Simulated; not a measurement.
# CaO (Lime, Fm-3m): vibrational entropy S against temperature, fitted and tested on a withheld row

System: CaO (Lime, Fm-3m), 1 Ca and 1 O in the cell. Cell as run: a = 3.329, b = 3.329, c = 3.329 Å, angles 60.0, 60.0, 60.0°, 2 atoms. From the study “CaO (Lime, Fm-3m): phonons and vibrational spectra”.

Method: DFT LDA, scalar-relativistic, plane waves, PAW. Settings shared by all rows: cutoff 420 eV, 8×8×8 k-mesh, 4×4×4 q-mesh, fixed occupations. Without the field, the optical modes at Γ form one degenerate level at 290 cm⁻¹. With the macroscopic field of the longitudinal modes the top of the zone-centre spectrum lies at 569 cm⁻¹, against 290 cm⁻¹ without it. These are harmonic frequencies at zero temperature: anharmonic shifts, linewidths and thermal expansion are left out.

Harmonic thermodynamic functions per atom, from the density of states. Interpolated from a 4×4×4 q mesh.

Results; the value marked ? is withheld:

| temperature (K) | vibrational entropy S (J/mol-atom/K) |
| --- | --- |
| 0 | 0.00 |
| 50 | 0.39 |
| 100 | 3.10 |
| 200 | 11.72 |
| 300 | 19.46 |
| 400 | 25.71 |
| 500 | 30.82 |
| 600 | 35.12 |
| 700 | ? |
| 800 | 42.04 |
| 900 | 44.91 |
| 1000 | 47.49 |

**Question.** What vibrational entropy S should the row at temperature = 700 K hold? Fit a suitable law to the other rows.

**Law.** At high temperature the harmonic entropy is S = 3R [ln(T/θ₀) + 1] + b/T², with kθ₀ the geometric mean of ħω, so S − 3R ln T is a straight line in 1/T² (3R = 24.943 J/(mol K), T in K). Only rows from 300 K up are used. In symbols, S − 3R ln T = c0 + c1 (10⁴/T²), with vibrational entropy S in J/mol-atom/K.

**Fit.** Least squares on 7 rows: the means are 0.0399084 for 10⁴/T² and -124.208 for S − 3R ln T; the sums about the means are Sxx = 0.00797109 and Sxy = 0.158192. So c1 = Sxy/Sxx = 19.8457 and c0 = -124.208 − c1 × 0.0399084 = -125.

| temperature (K) | 10⁴/T² | S − 3R ln T | computed | fit | computed − fit |
| --- | --- | --- | --- | --- | --- |
| 300 | 0.11111 | -122.8117 | 19.46 | 19.477 | -0.017 |
| 400 | 0.0625 | -123.7375 | 25.71 | 25.688 | 0.022 |
| 500 | 0.04 | -124.1935 | 30.82 | 30.807 | 0.013 |
| 600 | 0.027778 | -124.4412 | 35.12 | 35.112 | 0.008 |
| 800 | 0.015625 | -124.6969 | 42.04 | 42.047 | -0.007 |
| 900 | 0.012346 | -124.7649 | 44.91 | 44.920 | -0.010 |
| 1000 | 0.01 | -124.8129 | 47.49 | 47.501 | -0.011 |

The intercept is 3R (1 − ln θ₀), so θ₀ = exp(1 − c0/3R) = 408 K, or 284 cm⁻¹.

**Prediction.** At temperature = 700 K, 10⁴/T² = 0.020408, the fit gives S − 3R ln T = -124.5950, so the law predicts 38.811 J/mol-atom/K. The computed value is 38.81 J/mol-atom/K, within one unit of its last digit of the prediction. The row lies between fitted rows, so this is an interpolation.

The run (DFPT phonons, LDA, CaO, 2 atoms, k-mesh 8×8×8, cutoff 420 eV, q-mesh 4×4×4) took 60 s on 4 threads of Arm Neoverse N1, shared host.

[Hosts, paths, dates, database ids (printed as entryN), source tags and the programs' standing remarks are cut or masked in the printed files.]
